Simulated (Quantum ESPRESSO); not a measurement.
# Bands by layer and vacuum level of bilayer P, part 2 of 5

How far below the vacuum do the levels of bilayer P lie, and where along the normal do they sit?

Quantum ESPRESSO 7.5; DFT, PBEsol, plane waves, ultrasoft GBRV pseudopotentials, scalar-relativistic.

So far: Starting point; Relaxing the atoms.

### Step 3. Self-consistent run

The self-consistent run comes first.

scf.in reads:

```
&control
  calculation = 'scf'
  prefix = 'pes'
  outdir = './tmp'
  pseudo_dir = './pp'
  tprnfor = .true.
/
&system
  ibrav = 0
  nat = 8
  ntyp = 1
  ecutwfc = 40.0
  ecutrho = 200.0
  occupations = 'smearing'
  nbnd = 30
  smearing = 'fd'
  degauss = 0.00147
/
&electrons
  conv_thr = 4.8e-08
  mixing_beta = 0.3
  electron_maxstep = 120
  mixing_mode = 'local-TF'
/
ATOMIC_SPECIES
P 30.9738 p_pbesol_v1.5.uspp.F.UPF
CELL_PARAMETERS angstrom
 4.379300180 0.000000000 0.000000000
 0.000000000 3.316400230 0.000000000
 0.000000000 0.000000000 22.372767320
ATOMIC_POSITIONS crystal
P 0.418927060 0.500000000 0.656838860
P 0.081072940 0.000000000 0.656838860
P 0.920408010 0.000000000 0.561901970
P 0.579591990 0.500000000 0.561901970
P 0.420408010 0.000000000 0.438098030
P 0.079591990 0.500000000 0.438098030
P 0.918927060 0.500000000 0.343161140
P 0.581072940 0.000000000 0.343161140
K_POINTS automatic
6 8 1 0 0 0
```

On the command line:

```sh
$ OMP_NUM_THREADS=1 mpirun -n 4 pw.x -nk 4 -in scf.in > scf.out
```

The log of the run:

```text
[banner, memory and clock lines left out]
Program PWSCF v.7.5 starts

          URL

     Message from routine setup:
     using ibrav=0 with symmetry is DISCOURAGED, use correct ibrav instead

     G-vector sticks info

     bravais-lattice index     =            0
     lattice parameter (alat)  =       8.2757  a.u.
     unit-cell volume          =    2192.7441 (a.u.)^3
     number of atoms/cell      =            8
     number of atomic types    =            1
     number of electrons       =        40.00
     number of Kohn-Sham states=           30
     kinetic-energy cutoff     =      40.0000  Ry
     charge density cutoff     =     200.0000  Ry
     scf convergence threshold =      4.8E-08
     mixing beta               =       0.3000
     number of iterations used =            8  local-TF  mixing
     Exchange-correlation= SLA  PW   PSX  PSC
                           (   1   4  10   8   0   0   0)

     celldm(1)=   8.275678  celldm(2)=   0.000000  celldm(3)=   0.000000
     celldm(4)=   0.000000  celldm(5)=   0.000000  celldm(6)=   0.000000

     crystal axes: (cart. coord. in units of alat)
               a(1) = (   1.000000   0.000000   0.000000 )
               a(2) = (   0.000000   0.757290   0.000000 )
               a(3) = (   0.000000   0.000000   5.108754 )

     reciprocal axes: (cart. coord. in units 2 pi/alat)
               b(1) = (  1.000000  0.000000  0.000000 )
               b(2) = (  0.000000  1.320498  0.000000 )
               b(3) = (  0.000000  0.000000  0.195742 )

     PseudoPot. # 1 for P  read from file:
     ./pp/p_pbesol_v1.5.uspp.F.UPF
     Pseudo is Ultrasoft + core correction, Zval =  5.0
     Generated by new atomic code, or converted to UPF format
     Using radial grid of  903 points,  6 beta functions with:
                l(1) =   0
                l(2) =   0
                l(3) =   1
                l(4) =   1
                l(5) =   2
                l(6) =   2
     Q(r) pseudized with  8 coefficients,  rinner =    1.300   1.300   1.300
                                                       1.300   1.300

     atomic species   valence    mass     pseudopotential
     P                 5.00    30.97380     P ( 1.00)

      8 Sym. Ops., with inversion, found ( 6 have fractional translation)

   Cartesian axes

     site n.     atom                  positions (alat units)
         1        P      tau(   1) = (   0.4189271   0.3786450   3.3556282  )
         2        P      tau(   2) = (   0.0810729   0.0000000   3.3556282  )
         3        P      tau(   3) = (   0.9204080   0.0000000   2.8706189  )
         4        P      tau(   4) = (   0.5795920   0.3786450   2.8706189  )
         5        P      tau(   5) = (   0.4204080   0.0000000   2.2381351  )
         6        P      tau(   6) = (   0.0795920   0.3786450   2.2381351  )
         7        P      tau(   7) = (   0.9189271   0.3786450   1.7531258  )
         8        P      tau(   8) = (   0.5810729   0.0000000   1.7531258  )

     number of k points=    20  Fermi-Dirac smearing, width (Ry)=  0.0015
                       cart. coord. in units 2pi/alat
        k(    1) = (   0.0000000   0.0000000   0.0000000), wk =   0.0416667
        k(    2) = (   0.0000000   0.1650623   0.0000000), wk =   0.0833333
        k(    3) = (   0.0000000   0.3301245   0.0000000), wk =   0.0833333
        k(    4) = (   0.0000000   0.4951868   0.0000000), wk =   0.0833333
        k(    5) = (   0.0000000  -0.6602490   0.0000000), wk =   0.0416667
        k(    6) = (   0.1666667   0.0000000   0.0000000), wk =   0.0833333
        k(    7) = (   0.1666667   0.1650623   0.0000000), wk =   0.1666667
        k(    8) = (   0.1666667   0.3301245   0.0000000), wk =   0.1666667
        k(    9) = (   0.1666667   0.4951868   0.0000000), wk =   0.1666667
        k(   10) = (   0.1666667  -0.6602490   0.0000000), wk =   0.0833333
        k(   11) = (   0.3333333   0.0000000   0.0000000), wk =   0.0833333
        k(   12) = (   0.3333333   0.1650623   0.0000000), wk =   0.1666667
        k(   13) = (   0.3333333   0.3301245   0.0000000), wk =   0.1666667
        k(   14) = (   0.3333333   0.4951868   0.0000000), wk =   0.1666667
        k(   15) = (   0.3333333  -0.6602490   0.0000000), wk =   0.0833333
        k(   16) = (  -0.5000000   0.0000000   0.0000000), wk =   0.0416667
        k(   17) = (  -0.5000000   0.1650623   0.0000000), wk =   0.0833333
        k(   18) = (  -0.5000000   0.3301245   0.0000000), wk =   0.0833333
        k(   19) = (  -0.5000000   0.4951868   0.0000000), wk =   0.0833333
        k(   20) = (  -0.5000000  -0.6602490   0.0000000), wk =   0.0416667

     Dense  grid:   104675 G-vectors     FFT dimensions: (  40,  30, 192)

     Smooth grid:    75031 G-vectors     FFT dimensions: (  36,  30, 180)

     Initial potential from superposition of free atoms

     starting charge      39.9988, renormalised to      40.0000

     negative rho (up, down):  1.239E-04 0.000E+00
     Starting wfcs are   32 randomized atomic wfcs

     per-process dynamical memory:    94.6 Mb

     Self-consistent Calculation

     iteration #  1     ecut=    40.00 Ry     beta= 0.30
     Davidson diagonalization with overlap
     ethr =  1.00E-02,  avg # of iterations =  3.3

     Threshold (ethr) on eigenvalues was too large:
     Diagonalizing with lowered threshold

     Davidson diagonalization with overlap
     ethr =  2.69E-04,  avg # of iterations =  4.3

     negative rho (up, down):  5.088E-06 0.000E+00

     total energy              =    -123.82499391 Ry
     estimated scf accuracy    <       0.11159081 Ry

     iteration #  2     ecut=    40.00 Ry     beta= 0.30
     Davidson diagonalization with overlap
     ethr =  2.79E-04,  avg # of iterations =  1.0

     total energy              =    -123.80493878 Ry
     estimated scf accuracy    <       0.06948096 Ry

     iteration #  3     ecut=    40.00 Ry     beta= 0.30
     Davidson diagonalization with overlap
     ethr =  1.74E-04,  avg # of iterations =  1.1

     total energy              =    -123.80821744 Ry
     estimated scf accuracy    <       0.00317878 Ry

     iteration #  4     ecut=    40.00 Ry     beta= 0.30
     Davidson diagonalization with overlap
     ethr =  7.95E-06,  avg # of iterations =  9.0

     total energy              =    -123.80824861 Ry
     estimated scf accuracy    <       0.00223925 Ry

     iteration #  5     ecut=    40.00 Ry     beta= 0.30
     Davidson diagonalization with overlap
     ethr =  5.60E-06,  avg # of iterations =  2.3

     total energy              =    -123.80830747 Ry
     estimated scf accuracy    <       0.00074009 Ry

     iteration #  6     ecut=    40.00 Ry     beta= 0.30
     Davidson diagonalization with overlap
     ethr =  1.85E-06,  avg # of iterations =  6.2

     total energy              =    -123.80836328 Ry
     estimated scf accuracy    <       0.00050330 Ry

     iteration #  7     ecut=    40.00 Ry     beta= 0.30
     Davidson diagonalization with overlap
     ethr =  1.26E-06,  avg # of iterations =  2.8

     negative rho (up, down):  7.560E-05 0.000E+00

     total energy              =    -123.80836227 Ry
     estimated scf accuracy    <       0.00015087 Ry

     iteration #  8     ecut=    40.00 Ry     beta= 0.30
     Davidson diagonalization with overlap
     ethr =  3.77E-07,  avg # of iterations =  5.2

     negative rho (up, down):  3.291E-04 0.000E+00

     total energy              =    -123.80849785 Ry
     estimated scf accuracy    <       0.00008039 Ry

     iteration #  9     ecut=    40.00 Ry     beta= 0.30
     Davidson diagonalization with overlap
     ethr =  2.01E-07,  avg # of iterations =  3.5

     negative rho (up, down):  7.150E-04 0.000E+00

     total energy              =    -123.80853514 Ry
     estimated scf accuracy    <       0.00001244 Ry

     iteration # 10     ecut=    40.00 Ry     beta= 0.30
     Davidson diagonalization with overlap
     ethr =  3.11E-08,  avg # of iterations =  4.8

     negative rho (up, down):  2.971E-04 0.000E+00

     total energy              =    -123.80854744 Ry
     estimated scf accuracy    <       0.00000387 Ry

     iteration # 11     ecut=    40.00 Ry     beta= 0.30
     Davidson diagonalization with overlap
     ethr =  9.68E-09,  avg # of iterations =  3.1

     negative rho (up, down):  3.097E-04 0.000E+00

     total energy              =    -123.80854784 Ry
     estimated scf accuracy    <       0.00000011 Ry

     iteration # 12     ecut=    40.00 Ry     beta= 0.30
     Davidson diagonalization with overlap
     ethr =  2.68E-10,  avg # of iterations =  5.8

     negative rho (up, down):  3.194E-04 0.000E+00

     End of self-consistent calculation

          k = 0.0000 0.0000 0.0000 (  9433 PWs)   bands (ev):

   -14.7334 -14.4975 -12.1757 -11.6606  -8.4420  -8.3038  -5.7914  -5.0552
    -4.2944  -4.2778  -3.7512  -3.5311  -3.0865  -2.8979  -1.5720  -1.3662
    -1.0686  -1.0348  -0.0043   1.2485   1.4639   1.7290   2.0511   2.1455
     3.0826   3.3473   3.9067   4.1229   4.9566   5.1346

          k = 0.0000 0.1651 0.0000 (  9377 PWs)   bands (ev):

   -14.5473 -14.3131 -11.9827 -11.4691  -8.5620  -8.4678  -5.6314  -4.9085
    -4.4385  -4.1423  -4.1286  -3.7772  -3.6996  -3.6001  -2.0499  -1.9405
    -1.4777  -0.9220   0.0989   1.0368   1.6194   2.1190   2.9855   3.1721
     3.2449   3.4988   4.2970   4.4437   5.1316   5.3386

          k = 0.0000 0.3301 0.0000 (  9397 PWs)   bands (ev):

   -13.9941 -13.7657 -11.4062 -10.8974  -9.1866  -9.1526  -5.6981  -5.4349
    -5.1766  -4.6603  -4.6127  -4.5074  -3.6490  -3.1764  -2.6764  -2.0009
    -1.3417  -0.7690  -0.0793   0.2058   1.3620   1.7395   2.3228   2.8646
     3.5219   3.8259   3.8605   4.5639   4.7924   5.4133

          k = 0.0000 0.4952 0.0000 (  9364 PWs)   bands (ev):

   -13.0920 -12.8754 -10.4840 -10.4544 -10.3412  -9.9553  -7.5193  -7.0830
    -4.6365  -4.6261  -4.5599  -4.0583  -2.9361  -2.6065  -2.3649  -1.7862
    -1.5845  -1.1818  -0.9571  -0.6928   1.2907   1.5438   2.1695   2.4093
     2.4469   2.6868   3.4131   3.4770   3.6014   3.8750

          k = 0.0000-0.6602 0.0000 (  9356 PWs)   bands (ev):

   -11.8848 -11.8848 -11.6916 -11.6916  -9.1454  -9.1454  -8.6648  -8.6648
    -4.2907  -4.2907  -4.1434  -4.1434  -2.1982  -2.1982  -2.1820  -2.1820
    -1.6735  -1.6735  -1.3301  -1.3301   1.8016   1.8016   1.9046   1.9046
     2.2056   2.2056   2.5067   2.5067   4.2902   4.2904

          k = 0.1667 0.0000 0.0000 (  9397 PWs)   bands (ev):

   -14.5722 -14.3445 -12.2562 -11.8906  -8.6568  -8.5479  -6.0557  -5.8667
[...]
2.9069   2.9587   3.7335   3.8101   5.2098   5.3732

          k = 0.1667 0.1651 0.0000 (  9396 PWs)   bands (ev):

[...]
3.3805   3.5405   4.2545   4.3675   4.6591   5.1340

          k = 0.1667 0.3301 0.0000 (  9358 PWs)   bands (ev):

[...]
3.4627   3.4802   4.4247   4.6067   5.3665   5.5372

          k = 0.1667 0.4952 0.0000 (  9356 PWs)   bands (ev):

[...]
3.0912   3.1091   3.3049   3.5919   4.7744   4.8243

          k = 0.1667-0.6602 0.0000 (  9360 PWs)   bands (ev):

[...]
3.3412   3.3412   3.7444   3.7444   4.1187   4.1188

          k = 0.3333 0.0000 0.0000 (  9360 PWs)   bands (ev):

[...]
3.2470   3.4743   3.6389   4.0440   4.5099   4.7502

          k = 0.3333 0.1651 0.0000 (  9352 PWs)   bands (ev):

[...]
3.6821   3.7661   3.7848   4.2614   4.3556   4.4534

          k = 0.3333 0.3301 0.0000 (  9360 PWs)   bands (ev):

[...]
3.9830   4.2360   4.6374   5.1599   5.5554   5.7287

          k = 0.3333 0.4952 0.0000 (  9353 PWs)   bands (ev):

[...]
3.8173   4.1507   4.1957   4.5711   4.9804   5.4970

          k = 0.3333-0.6602 0.0000 (  9386 PWs)   bands (ev):

[...]
3.4931   3.4931   4.1035   4.1036   5.4424   5.4424

          k =-0.5000 0.0000 0.0000 (  9352 PWs)   bands (ev):

[...]
3.6713   3.6713   4.0507   4.0507   4.0908   4.0908

          k =-0.5000 0.1651 0.0000 (  9356 PWs)   bands (ev):

[...]
3.6514   3.6514   4.3364   4.3364   4.6952   4.6952

          k =-0.5000 0.3301 0.0000 (  9330 PWs)   bands (ev):

[...]
-5.1973  -5.1973  -4.8275  -4.8275  -2.9432  -2.9432  -1.8758  -1.8758
    -1.2489  -1.2489  -0.4125  -0.4125   3.1015   3.1015   3.6445   3.6445
     4.1958   4.1958   4.8885   4.8885   5.8892   5.8894

          k =-0.5000 0.4952 0.0000 (  9376 PWs)   bands (ev):

   -11.9175 -11.9175 -11.8147 -11.8147  -8.6816  -8.6816  -8.4782  -8.4782
    -5.6301  -5.6301  -4.9896  -4.9896  -3.5844  -3.5844  -2.8848  -2.8848
    -1.4765  -1.4765  -0.5182  -0.5182   2.9678   2.9678   3.9945   3.9945
     4.3582   4.3582   4.4549   4.4549   5.9946   5.9946

          k =-0.5000-0.6602 0.0000 (  9372 PWs)   bands (ev):

   -11.3210 -11.3210 -11.3210 -11.3210  -9.2471  -9.2471  -9.2471  -9.2471
    -4.8165  -4.8165  -4.8165  -4.8165  -4.1102  -4.1102  -4.1102  -4.1102
    -0.8693  -0.8693  -0.8693  -0.8693   3.1245   3.1245   3.1245   3.1245
     4.9828   4.9828   4.9828   4.9828   6.0995   6.0995

     the Fermi energy is     1.2598 ev

!    total energy              =    -123.80854810 Ry
     estimated scf accuracy    <       0.00000005 Ry
     smearing contrib. (-TS)   =      -0.00010161 Ry
     internal energy E=F+TS    =    -123.80844649 Ry

     The total energy is F=E-TS. E is the sum of the following terms:
     one-electron contribution =    -891.80004586 Ry
     hartree contribution      =     456.09189586 Ry
     xc contribution           =     -46.92187752 Ry
     ewald contribution        =     358.82158103 Ry

     convergence has been achieved in  12 iterations

     negative rho (up, down):  3.194E-04 0.000E+00

     Forces acting on atoms (cartesian axes, Ry/au):

     atom    1 type  1   force =     0.00095479   -0.00000000    0.00342200
     atom    2 type  1   force =    -0.00095479    0.00000000    0.00342200
     atom    3 type  1   force =    -0.00083620   -0.00000000    0.00207916
     atom    4 type  1   force =     0.00083620    0.00000000    0.00207916
     atom    5 type  1   force =    -0.00083620    0.00000000   -0.00207916
     atom    6 type  1   force =     0.00083620   -0.00000000   -0.00207916
     atom    7 type  1   force =     0.00095479    0.00000000   -0.00342200
     atom    8 type  1   force =    -0.00095479    0.00000000   -0.00342200

     Total force =     0.008401     Total SCF correction =     0.000188

     XML data file, charge density, pseudopotentials, collected wavefunctions

                                        0.00s GPU  (     379 calls)
```

Elapsed: 31 s, on 4 MPI ranks of Intel Xeon 6975P-C (Granite Rapids), shared host.

Numbers from this step:

```
free energy  : -1684.5011 eV
Fermi energy : 1.260 eV
```

### Step 4. Planar potential and vacuum level

pp.x writes the bare plus Hartree potential and average.x takes its planar mean, whose flat part in the vacuum is the vacuum level.

pp.in reads:

```
&inputpp
  prefix = 'pes'
  outdir = './tmp'
  filplot = 'v.dat'
  plot_num = 11
/
```

average.in reads:

```
1
v.dat
1.0
400
3
3.779
```

On the command line:

```sh
$ OMP_NUM_THREADS=1 pp.x -in pp.in > pp.out
$ OMP_NUM_THREADS=1 average.x < average.in > average.out
```

The log of the run:

```text
[banner, memory and clock lines left out]
Program POST-PROC v.7.5 starts

          URL

     ./tmp/pes.save/

     IMPORTANT: XC functional enforced from input :
     Exchange-correlation= PBESOL
                           (   1   4  10   8   0   0   0)
     Any further DFT definition will be discarded
     Please, verify this is what you really want

     G-vector sticks info

     negative rho (up, down):  3.194E-04 0.000E+00

     Calling punch_plot, plot_num =  11
     Writing data to file  v.dat
     Message from routine chdens:
     namelist plot not found or invalid, exiting
```

Run time: 2.9 s. Hardware: 1 MPI rank.

Numbers from this step:

- work function, upper face: 4.383 eV
- work function, lower face: 4.383 eV

The planar mean, electrostatic potential oscillates, so the rows of the table below give means over windows of 1 Å about each position, cut where the curve ends. Its maxima inside the range that stand out by 2 % of the span (Å: eV): 8.7: -0.937, 11.2: 2.44, 13.6: -0.937. Its minima: 7.7: -18.3, 9.8: -18.4, 12.6: -18.4, 14.7: -18.3.

From the Fermi level. Planar mean, electrostatic potential against z; means over each step:

| z (Å) | planar mean, electrostatic potential (eV) |
| --- | --- |
| 0 | 4.38 |
| 1 | 4.38 |
| 2 | 4.38 |
| 3 | 4.38 |
| 4 | 4.38 |
| 5 | 4.35 |
| 6 | 3.81 |
| 7 | -4.93 |
| 8 | -12.2 |
| 9 | -4.65 |
| 10 | -13.4 |
| 11 | 1.18 |
| 12 | -7.18 |
| 13 | -10.6 |
| 14 | -6.09 |
| 15 | -11.9 |
| 16 | 2.63 |
| 17 | 4.30 |
| 18 | 4.38 |
| 19 | 4.38 |
| 20 | 4.38 |
| 21 | 4.38 |
| 22 | 4.38 |

(Continued in part 3 of 5.)

[Logs are printed without paths, hosts, clocks, repeated set-up lines and the standing remarks that a program may print on its own settings, such as how far it seeks lower states.]

[Hosts, paths, dates, database ids (printed as entryN), source tags and the programs' standing remarks are cut or masked in the printed files.]

[Maps of the electrostatic potential energy from the unnamed code leave out the sawtooth potential of an applied field or a dipole correction, so their vacuum need not be flat; work functions include it.]
